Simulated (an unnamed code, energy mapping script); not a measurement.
# Spin model of EuO from collinear orders

Wanted: the magnetic order of EuO, its couplings and an estimate of its ordering temperature, by HSE06.

Program: the unnamed code. Level of theory: HSE06; plane waves, collinear spin, no spin–orbit coupling. Results are calculated unless marked as measured.

**1. Set-up**

Symmetry: Fm-3m, No. 225, cubic system. Conventional cell: a = 5.144 Å, b = 5.144 Å, c = 5.144 Å, α = 90.00°, β = 90.00°, γ = 90.00°. Nearest to Eu lie 6 O at 2.57 Å. Nearest to O lie 6 Eu at 2.57 Å. Farther neighbours and most contacts between anions are not listed.

A hybrid functional removes part of the self-interaction of all shells with no element-specific parameter, at many times the cost.

**2. Parallel start in cell A (4 atoms)**

The parallel order is the zero of energy for this cell and mesh.

File input.yaml:

```yaml
crystal:
  lattice:
    - [0.0, -2.57195, -2.57195]
    - [-2.57195, 0.0, -2.57195]
    - [2.57195, 2.57195, -5.1439]
  atoms:
    - { symbol: Eu, position: [0.5, 0.5, 0.5], spin: 7.0 }
    - { symbol: Eu, position: [0.0, 0.0, 0.0], spin: 7.0 }
    - { symbol: O, position: [0.75, 0.75, 0.75] }
    - { symbol: O, position: [0.25, 0.25, 0.25] }
magnetization:
  spin_polarized: true
kpoints:
  mp_grid: { grid: [6, 6, 6] }
hamiltonian:
  xc: hse06
scf:
  occupations: { method: fermi_dirac, width: 0.05 }
output:
  eigenvalues: true
```

Launch:

```sh
$ dft run input.yaml --threads 4 --pin off --max-ram 8192MiB --backend cpu --events-out ev --progress --plain --runs-dir out
```

Numbers of over 12 decimals in the logs are rounded to 6 here.

The program printed:

```text
Engine: dft, aarch64-unknown-linux-gnu
Pseudopotentials: kind: paw
Pseudopotential: Eu, paw, valence charge 17, recommended cutoff 420 eV (normal), Eu.paw
Pseudopotential: O, paw, valence charge 6, recommended cutoff 420 eV (normal), O.paw
Functional definition: HSE06
  parameter a = 0.25
  parameter omega = 0.11/bohr
  exchange = pbe_x - a*pbe_x_sr(omega) + a*exact_x_sr(omega)
  correlation = pbe_c
Crystal: 4 atoms, lattice volume = 68.053 Å³
Basis set: ecut = 420 eV, 1297 PW (Γ)
Bands: 36, of which v1, the nominal top of the filled ones, is band 23 counted from 1 (22 counted from 0)
Symmetry: 24 space group operations
Space group: Fm-3m (ITA 225), of the structure as read, at distance tolerance 4.1e-5 Å
Magnetic group: BNS 225.116 (UNI 1618), of the structure as read, at distance tolerance 4.1e-5 Å
k-points: 32 of 216
Non-local potential: Eu, projectors of the file, l = 0: 3, l = 1: 2, l = 2: 2, l = 3: 3
Non-local potential: O, projectors of the file, l = 0: 2, l = 1: 2, l = 2: 1
PAW form: soft (Blöchl's): semilocal exchange-correlation on the pseudo side does not see the compensation charge
PAW frozen core: Eu, regenerated for the run's functional, and the local potential with it (the file was generated under x = pbe(κ = 0.804, μ = 0.219515), c = pbe(β = 0.066725))
PAW frozen core: O, regenerated for the run's functional, and the local potential with it (the file was generated under x = pbe(κ = 0.804, μ = 0.219515), c = pbe(β = 0.066725))
PAW one-centre angular grid: Eu, 590 points (default); XC on 96 Gauss nodes
PAW one-centre angular grid: O, 110 points (default); XC on 96 Gauss nodes
Initial density: superposition of atomic densities (chi_scale 0.1, normalization cell)
Starting moments: Σ|m| = 14 μB on 2 of 4 sites
Initial wavefunctions: pseudopotential atomic-orbital guess
Functional: x = pbe(κ = 0.804, μ = 0.219515), c = pbe(β = 0.066725), warm-up for x = pbe(κ = 0.804, μ = 0.219515) + 0.25 (exact − pbe) at short range (hse, ω = 0.207870 Å⁻¹), c = pbe(β = 0.066725); HSE06 as pw.x's `hse` composes it (authors' and Libxc's form: `xc: wpbeh`)
iter 1 solved again at ethr=2.82e-2 eV; its pass at ethr=1.00e-1 eV (dr2=1.30e1 eV) is discarded
SCF iter   1: F=—  HF=-18671.805962 eV  |F-HF|=—  |Δ(HF+E_count)|=         —  Δρ=3.29e-1 (↑3.29e-1 ↓2.73e-1)  dr2=1.30e1  dr2_m=5.44e1  M=14.000 μB ∫|m|=14.364 μB  β_m=1.00  ethr=2.82e-2  ⟨swp⟩=2.0  Hψ=10038  notcnv=0
preconditioner: auto → none  [insulator: Δε(μ)=0.149 eV  Ē_g=12.179 eV  σ=0.050 eV  W_gap=0.63  n_scr=22 (ndim 8)  ℏωp=29.2 eV  f_vac=0.000  D(μ)=1.19/eV (n_scr^D=2)]
iter 2 solved again at ethr=9.68e-4 eV; its pass at ethr=2.82e-2 eV (dr2=4.45e-1 eV) is discarded
SCF iter   2: F=—  HF=-18656.723614 eV  |F-HF|=—  |Δ(HF+E_count)|=    1.51e1  Δρ=3.16e-2 (↑2.94e-2 ↓3.16e-2)  dr2=4.59e-1  dr2_m=3.23e-1  M=13.869 μB ∫|m|=14.267 μB  β_m=1.00  ethr=9.68e-4  ⟨swp⟩=5.7  Hψ=12180  notcnv=0  defer=25
preconditioner: auto → Kerker (q_TF=auto, 2.556 Å⁻¹)  [metal: Δε(μ)=0.030 eV  Ē_g=11.688 eV  σ=0.050 eV  W_gap=0.14  n_scr=22 (ndim 8)  ℏωp=29.2 eV  f_vac=0.000  D(μ)=2.83/eV (n_scr^D=28)]
spin=Collinear: Kerker preconditioning applied to the charge; magnetization (m = ρ↑ − ρ↓) channel mixes plain (no charge-response kernel on spin).
SCF iter   3: F=—  HF=-18663.092058 eV  |F-HF|=—  |Δ(HF+E_count)|=    6.37e0  Δρ=1.86e-2 (↑1.86e-2 ↓1.27e-2)  dr2=3.73e-1  dr2_m=2.16e-2  M=13.948 μB ∫|m|=14.349 μB  β_m=1.00  ethr=9.68e-4  ⟨swp⟩=3.1  Hψ=5413  notcnv=0  defer=4
SCF iter   4: F=—  HF=-18668.774520 eV  |F-HF|=—  |Δ(HF+E_count)|=    5.68e0  Δρ=1.03e-2 (↑9.46e-3 ↓1.03e-2)  dr2=1.41e-1  dr2_m=1.36e-2  M=13.914 μB ∫|m|=14.289 μB  β_m=0.30  ethr=8.12e-4  ⟨swp⟩=4.2  Hψ=6131  notcnv=0  defer=1
SCF iter   5: F=—  HF=-18671.460591 eV  |F-HF|=—  |Δ(HF+E_count)|=    2.69e0  Δρ=1.82e-2 (↑1.82e-2 ↓5.79e-3)  dr2=9.70e-2  dr2_m=7.97e-2  M=13.835 μB ∫|m|=14.195 μB  β_m=0.30  ethr=3.06e-4  ⟨swp⟩=4.6  Hψ=7202  notcnv=0  defer=4
SCF iter   6: F=—  HF=-18672.687084 eV  |F-HF|=—  |Δ(HF+E_count)|=    1.23e0  Δρ=5.86e-3 (↑5.24e-3 ↓5.86e-3)  dr2=3.26e-3  dr2_m=1.70e-2  M=13.913 μB ∫|m|=14.278 μB  β_m=1.00  ethr=2.11e-4  ⟨swp⟩=3.1  Hψ=5421  notcnv=0  defer=2
SCF iter   7: F=—  HF=-18673.491615 eV  |F-HF|=—  |Δ(HF+E_count)|=   8.05e-1  Δρ=1.03e-2 (↑1.03e-2 ↓2.77e-3)  dr2=9.21e-2  dr2_m=1.01e-2  M=13.972 μB ∫|m|=14.355 μB  β_m=1.00  ethr=7.08e-6  ⟨swp⟩=5.5  Hψ=8186  notcnv=0  defer=2
SCF iter   8: F=—  HF=-18673.816698 eV  |F-HF|=—  |Δ(HF+E_count)|=   3.25e-1  Δρ=6.81e-3 (↑6.81e-3 ↓2.00e-3)  dr2=3.79e-2  dr2_m=5.01e-3  M=13.961 μB ∫|m|=14.337 μB  β_m=1.00  ethr=7.08e-6  ⟨swp⟩=4.4  Hψ=6896  notcnv=0
[...]
spin-set hold released at iteration 10 (site moments contracting): the magnetisation degrees of freedom join the quasi-Newton model from the next iteration; the mixer history was flushed
[...]
SCF 1 converged in 20 iterations: F = -18674.045824 eV  dr2 = 1.69e-11
  greatest PAW one-centre occupation: 1.000 electrons in one spin orbital (limit 2), on the Eu atom at site 1 (counted from 0), in its partial waves of l = 0
Initial density: handed on by an earlier stage of this run
Starting moments: Σ|m| = 14 μB on 2 of 4 sites; this step starts from the density that it was given
[...]
SCF iter   6: F=-18677.947671 eV  HF=-18677.947655 eV  |F-HF|=1.64e-5  |Δ(HF+E_count)|=   2.26e-3  Δρ=2.76e-4 (↑2.76e-4 ↓2.39e-4)  dr2=3.39e-5  dr2_m=3.50e-5  M=14.000 μB ∫|m|=14.359 μB  ethr=1.40e-5  ⟨swp⟩=4.2  Hψ=6315  notcnv=0
SCF 2 stopped early in 6 iterations: F = -18677.947671 eV  dr2 = 3.39e-5
  greatest PAW one-centre occupation: 0.995 electrons in one spin orbital (limit 2), on the Eu atom at site 1 (counted from 0), in its partial waves of l = 0
hybrid outer 1: dexx = +1.461e-1 eV, tail = 4.57e-3 eV
Exchange kernel: α = 0.2500, screened, ω = 0.2079 Å⁻¹, Wigner–Seitz truncation, v(0) = 1046.3783 eV·Å³, q-mesh 6×6×6, nearest image of the exchange supercell L = 21.82 Å, pair-density grid 24×24×40, without the augmentation charges, whose exchange is taken in its separable form by FFT convolution over the k-point mesh (the finest that the files' search goes to)
Frozen-core exchange: fock
SCF iter   1: F=—  HF=-18677.949201 eV  |F-HF|=—  |Δ(HF+E_count)|=         —  Δρ=2.48e-4 (↑1.66e-4 ↓2.48e-4)  dr2=4.97e-5  dr2_m=1.06e-5  M=14.000 μB ∫|m|=14.355 μB  β_m=0.30  ethr=4.97e-5  ⟨swp⟩=4.1  Hψ=5440  notcnv=0
preconditioner: auto → none  [insulator: Δε(μ)=0.277 eV  Ē_g=16.233 eV  σ=0.050 eV  W_gap=0.86  n_scr=22 (ndim 8)  ℏωp=29.2 eV  f_vac=0.002  D(μ)=0.06/eV (n_scr^D=0)]
SCF iter   2: F=—  HF=-18677.949264 eV  |F-HF|=—  |Δ(HF+E_count)|=   6.28e-5  Δρ=2.17e-4 (↑2.17e-4 ↓1.44e-4)  dr2=2.38e-5  dr2_m=1.06e-5  M=14.000 μB ∫|m|=14.354 μB  β_m=0.42  ethr=1.03e-7  ⟨swp⟩=5.5  Hψ=7064  notcnv=0  defer=1
SCF iter   3: F=—  HF=-18677.949269 eV  |F-HF|=—  |Δ(HF+E_count)|=   5.87e-6  Δρ=1.21e-4 (↑1.21e-4 ↓5.78e-5)  dr2=2.63e-6  dr2_m=3.97e-6  M=14.000 μB ∫|m|=14.353 μB  β_m=0.49  ethr=4.96e-8  ⟨swp⟩=5.4  Hψ=5253  notcnv=0  defer=45
SCF iter   4: F=—  HF=-18677.949271 eV  |F-HF|=—  |Δ(HF+E_count)|=   1.14e-6  Δρ=5.98e-5 (↑5.98e-5 ↓4.76e-5)  dr2=5.57e-7  dr2_m=1.64e-6  M=14.000 μB ∫|m|=14.353 μB  β_m=0.67  ethr=5.11e-9  ⟨swp⟩=5.5  Hψ=6780  notcnv=0
SCF iter   5: F=—  HF=-18677.949271 eV  |F-HF|=—  |Δ(HF+E_count)|=   6.78e-7  Δρ=2.87e-5 (↑2.87e-5 ↓1.98e-5)  dr2=7.89e-8  dr2_m=3.51e-7  M=14.000 μB ∫|m|=14.352 μB  β_m=0.77  ethr=1.13e-9  ⟨swp⟩=5.6  Hψ=7072  notcnv=0  defer=5
SCF iter   6: F=-18677.949271 eV  HF=-18677.949272 eV  |F-HF|=1.07e-8  |Δ(HF+E_count)|=   2.73e-7  Δρ=1.13e-5 (↑1.13e-5 ↓1.04e-5)  dr2=1.18e-8  dr2_m=7.10e-8  M=14.000 μB ∫|m|=14.352 μB  ethr=1.27e-10  ⟨swp⟩=5.7  Hψ=8077  notcnv=0  defer=3
SCF 3 converged in 6 iterations: F = -18677.949271 eV  dr2 = 1.18e-8
hybrid outer 2: dexx = +3.857e-5 eV, tail = 2.23e-6 eV, Δε = 4.91e-2 eV (about 2.85e-3 eV left of the loop's levels)
Exchange kernel: α = 0.2500, screened, ω = 0.2079 Å⁻¹, Wigner–Seitz truncation, v(0) = 1046.3783 eV·Å³, q-mesh 6×6×6, nearest image of the exchange supercell L = 21.82 Å, pair-density grid 24×24×40, without the augmentation charges, whose exchange is taken in its separable form by FFT convolution over the k-point mesh (the finest that the files' search goes to), smooth part of the exact exchange by density-matrix convolution
Frozen-core exchange: fock
SCF iter   1: F=—  HF=-18677.949268 eV  |F-HF|=—  |Δ(HF+E_count)|=         —  Δρ=2.13e-5 (↑2.13e-5 ↓1.18e-5)  dr2=1.29e-7  dr2_m=1.54e-7  M=14.000 μB ∫|m|=14.352 μB  β_m=0.30  ethr=2.42e-8  ⟨swp⟩=6.8  Hψ=6185  notcnv=0
preconditioner: auto → none  [insulator: Δε(μ)=0.284 eV  Ē_g=16.230 eV  σ=0.050 eV  W_gap=0.87  n_scr=22 (ndim 8)  ℏωp=29.2 eV  f_vac=0.002  D(μ)=0.06/eV (n_scr^D=0)]
SCF iter   2: F=—  HF=-18677.949268 eV  |F-HF|=—  |Δ(HF+E_count)|=   3.06e-7  Δρ=1.56e-5 (↑1.56e-5 ↓1.05e-5)  dr2=2.76e-8  dr2_m=9.96e-8  M=14.000 μB ∫|m|=14.351 μB  β_m=0.44  ethr=2.16e-10  ⟨swp⟩=5.7  Hψ=6746  notcnv=0  defer=20
SCF iter   3: F=-18677.949268 eV  HF=-18677.949268 eV  |F-HF|=1.16e-9  |Δ(HF+E_count)|=   7.98e-8  Δρ=9.50e-6 (↑5.44e-6 ↓9.50e-6)  dr2=1.23e-8  dr2_m=3.25e-8  M=14.000 μB ∫|m|=14.351 μB  ethr=5.25e-11  ⟨swp⟩=5.7  Hψ=6971  notcnv=0  defer=8
SCF 4 converged in 3 iterations: F = -18677.949268 eV  dr2 = 1.23e-8
hybrid outer 3: dexx = +4.187e-7 eV, tail = 1.24e-7 eV, Δε = 5.42e-4 eV (about 1.27e-4 eV left of the loop's levels)
this state was not tested for a lower state beside it, because the functional holds exact exchange (a hybrid, or Hartree-Fock), whose exchange loop this test does not read (fock_operator); the stability check (scf.self_checks: high) cannot read this state: a pseudopotential is PAW: the check reads norm-conserving sets alone
hybrid SCF converged: 3 outer / 15 inner (+20 warm-up), last move |dexx| = 4.19e-7 eV, tail = 1.24e-7 eV
Magnetization: 14.0000 μB (30.0000 up, 16.0000 down)
Absolute magnetization: 14.3513 μB (∫|ρ↑−ρ↓|, with the PAW one-centre terms)
Spin contamination: 0.0238 ħ² per cell (⟨S²⟩ above its minimum at these occupations)
Per-site moments (μB) at R_I (Å): [(6.781711, 1.060929), (6.781711, 1.060929), (-0.075275, 1.060929), (-0.075275, 1.060929)]
Free energy (F): -18677.949268 eV
Frozen-core exchange: fock
Harris-Foulkes:  -18677.949268 eV  (|F-HF|=1.16e-9)
Internal energy: -18677.948541 eV  (E = F + TS)
E sigma→0 (E₀):  -18677.948904 eV
Entropy (-TS):   -0.000728 eV (-0.182 meV/atom)
Fermi energy:    13.106870 eV
--- Per-component energies (eV) ---
  E_band       = 62.713614
  E_kinetic    = 1051.439988
  E_local      = -3939.715603  (includes V_loc(G=0)·N_el)
  E_nonlocal   = 1056.263525
  E_hartree    = 1553.236653
  E_xc         = -403.477569
  E_vxc        = -473.860085  (∫ρ·V_xc dr)
  E_exx        = -143.291643  (= α·E_x^exact, valence–valence)
  E_paw        = -13059.335861  (= ΣΔE_a)
  E_vpaw       = -451.313658  (= ΣTr[D̂ρ^β])
  E_aug_tail   = 0.004774  (compensation charges beyond the density's cutoff)
  E_ewald      = -4793.589835
  E_core_change = 0.517030  (= ΣΔE_core)
  E_smearing   = -0.000728  (= −TS)
  E_closure    = -0.000000  (closes the sum)
  Σ components = -18677.949268   (vs F -18677.949268, Δ=0.00e0)
--- Band table (eV; the first three rows and the last of 64) ---
  k-point 0 ↑: bands = [... 19 lower, 12.2316, 12.4608, 12.4608, 12.4937, 12.4955, 12.4955, 12.4998, 12.5040, ... 9 higher]
  k-point 1 ↑: bands = [... 19 lower, 12.2453, 12.4717, 12.4717, 12.4768, 12.4768, 12.4941, 12.4993, 12.5029, ... 9 higher]
  k-point 2 ↑: bands = [... 19 lower, 12.2851, 12.4136, 12.4136, 12.4953, 12.4982, 12.5183, 12.5278, 12.5278, ... 9 higher]
  k-point 31 ↓: bands = [... 19 lower, 18.0467, 20.6988, 20.6988, 21.2407, 21.2407, 22.2419, 22.2419, 22.6492, ... 9 higher]
```

Elapsed: 12 min, on 4 threads of Arm Neoverse V1, shared host; peak memory 2.5 GiB.

Spin moment in the sphere by atom:

```csv
atom,spin moment in the sphere (μB)
Eu1,6.78
Eu2,6.78
O3,-0.08
O4,-0.08
```

The run ends ferromagnetic.

**3. Run 2 (compensated +−; cell A, 4 atoms)**

This order reverses 6 of the 12 neighbours at 3.64 Å and 6 of the 6 neighbours at 5.14 Å, counted for an average magnetic atom.

Changes to input.yaml since step 2:

```diff
@@ -7,3 +7,3 @@
     - { symbol: Eu, position: [0.5, 0.5, 0.5], spin: 7.0 }
-    - { symbol: Eu, position: [0.0, 0.0, 0.0], spin: 7.0 }
+    - { symbol: Eu, position: [0.0, 0.0, 0.0], spin: -7.0 }
     - { symbol: O, position: [0.75, 0.75, 0.75] }
```

The program printed:

```text
[...]
Crystal: 4 atoms, lattice volume = 68.053 Å³
Basis set: ecut = 420 eV, 1297 PW (Γ)
Bands: 36, of which v1, the nominal top of the filled ones, is band 23 counted from 1 (22 counted from 0)
Symmetry: 12 space group operations
[...]
k-points: 32 of 216
[...]
Starting moments: Σ|m| = 14 μB on 2 of 4 sites
Starting magnetic order: antiferromagnet; a translation exchanges its spin sublattices: spin-degenerate at every k-point
[...]
the translation (0.5, 0.5, 0.5) carries every atom to within crystal.symmetry.tolerance of an atom of its element with the starting moment reversed, but both spin channels are solved: under a hybrid functional one channel is solved only on norm-conserving pseudopotentials (hamiltonian.pseudopotentials.kind)
[...]
SCF iter  15: F=—  HF=-18673.950240 eV  |F-HF|=—  |Δ(HF+E_count)|=   1.63e-3  Δρ=5.34e-4 (↑5.34e-4 ↓2.06e-4)  dr2=1.04e-4  dr2_m=7.86e-5  M=0.003 μB ∫|m|=13.688 μB  β_m=0.30  ethr=4.70e-7  ⟨swp⟩=3.5  Hψ=4241  notcnv=0  defer=10
[...]
spin-set hold released at iteration 15 (site moments' squared step at or under half its running peak, from the soft ceiling on): the magnetisation degrees of freedom join the quasi-Newton model from the next iteration; the mixer history was flushed
SCF iter  16: F=—  HF=-18673.951003 eV  |F-HF|=—  |Δ(HF+E_count)|=   7.63e-4  Δρ=6.08e-4 (↑6.08e-4 ↓5.58e-4)  dr2=6.69e-4  dr2_m=8.12e-5  M=-0.009 μB ∫|m|=13.687 μB  β_m=0.42  ethr=2.26e-7  ⟨swp⟩=3.7  Hψ=4499  notcnv=0  defer=11
[...]
SCF iter  28: F=-18673.951752 eV  HF=-18673.951752 eV  |F-HF|=7.28e-12  |Δ(HF+E_count)|=  7.28e-11  Δρ=7.67e-8 (↑6.93e-8 ↓7.67e-8)  dr2=1.52e-11  dr2_m=1.75e-12  M=0.000 μB ∫|m|=13.687 μB  ethr=6.12e-12  ⟨swp⟩=2.0  Hψ=3796  notcnv=0
SCF 1 converged in 28 iterations: F = -18673.951752 eV  dr2 = 1.52e-11
[...]
Frozen-core exchange: fock
[...]
SCF 2 stopped early in 8 iterations: F = -18677.907222 eV  dr2 = 4.86e-6
[...]
hybrid outer 1: dexx = +1.443e-1 eV, tail = 3.00e-3 eV
[...]
Frozen-core exchange: fock
[...]
SCF 3 converged in 6 iterations: F = -18677.908561 eV  dr2 = 1.04e-8
[...]
Frozen-core exchange: fock
[...]
SCF 4 converged in 2 iterations: F = -18677.908564 eV  dr2 = 5.54e-9
[...]
Magnetization: -0.0000 μB (23.0000 up, 23.0000 down)
Absolute magnetization: 14.0333 μB (∫|ρ↑−ρ↓|, with the PAW one-centre terms)
[...]
Per-site moments (μB) at R_I (Å): [(6.773391, 1.060929), (-6.773391, 1.060929), (-1.6890368868938406e-6, 1.060929), (-1.6890368873268371e-6, 1.060929)]
Free energy (F): -18677.908564 eV
Frozen-core exchange: fock
[...]
Internal energy: -18677.908554 eV  (E = F + TS)
E sigma→0 (E₀):  -18677.908559 eV
Entropy (-TS):   -0.000010 eV (-0.002 meV/atom)
Fermi energy:    13.303049 eV
[...]
--- Band table (eV; the first three rows and the last of 64) ---
  k-point 0 ↑: bands = [... 19 lower, 12.5753, 12.6822, 12.7548, 12.7548, 14.7545, 16.7464, 16.8843, 16.8843, ... 9 higher]
  k-point 1 ↑: bands = [... 19 lower, 12.5753, 12.6674, 12.7388, 12.7388, 15.1094, 16.6320, 17.0216, 17.0216, ... 9 higher]
  k-point 2 ↑: bands = [... 19 lower, 12.5753, 12.6498, 12.7088, 12.7088, 16.0033, 16.4419, 17.3838, 17.3838, ... 9 higher]
  k-point 31 ↓: bands = [... 19 lower, 12.4552, 12.4769, 12.4786, 12.5775, 16.5974, 16.6496, 17.4554, 18.1071, ... 9 higher]
```

The job ended after 76 s (4 threads; peak memory 2.5 GiB).

[end of part 1 of 2]

[Logs and program files are shortened in this print: banners, set-up blocks, solver, clock and traceback lines can be left out without a mark of their own.]

[Logs are printed without paths, hosts, clocks, repeated set-up lines and the standing remarks that a program may print on its own settings, such as how far it seeks lower states.]

[Hosts, paths, dates, database ids (printed as entryN), source tags and the programs' standing remarks are cut or masked in the printed files.]

[Where a cell is said to come from a database of computed structures, the database is the Materials Project.]
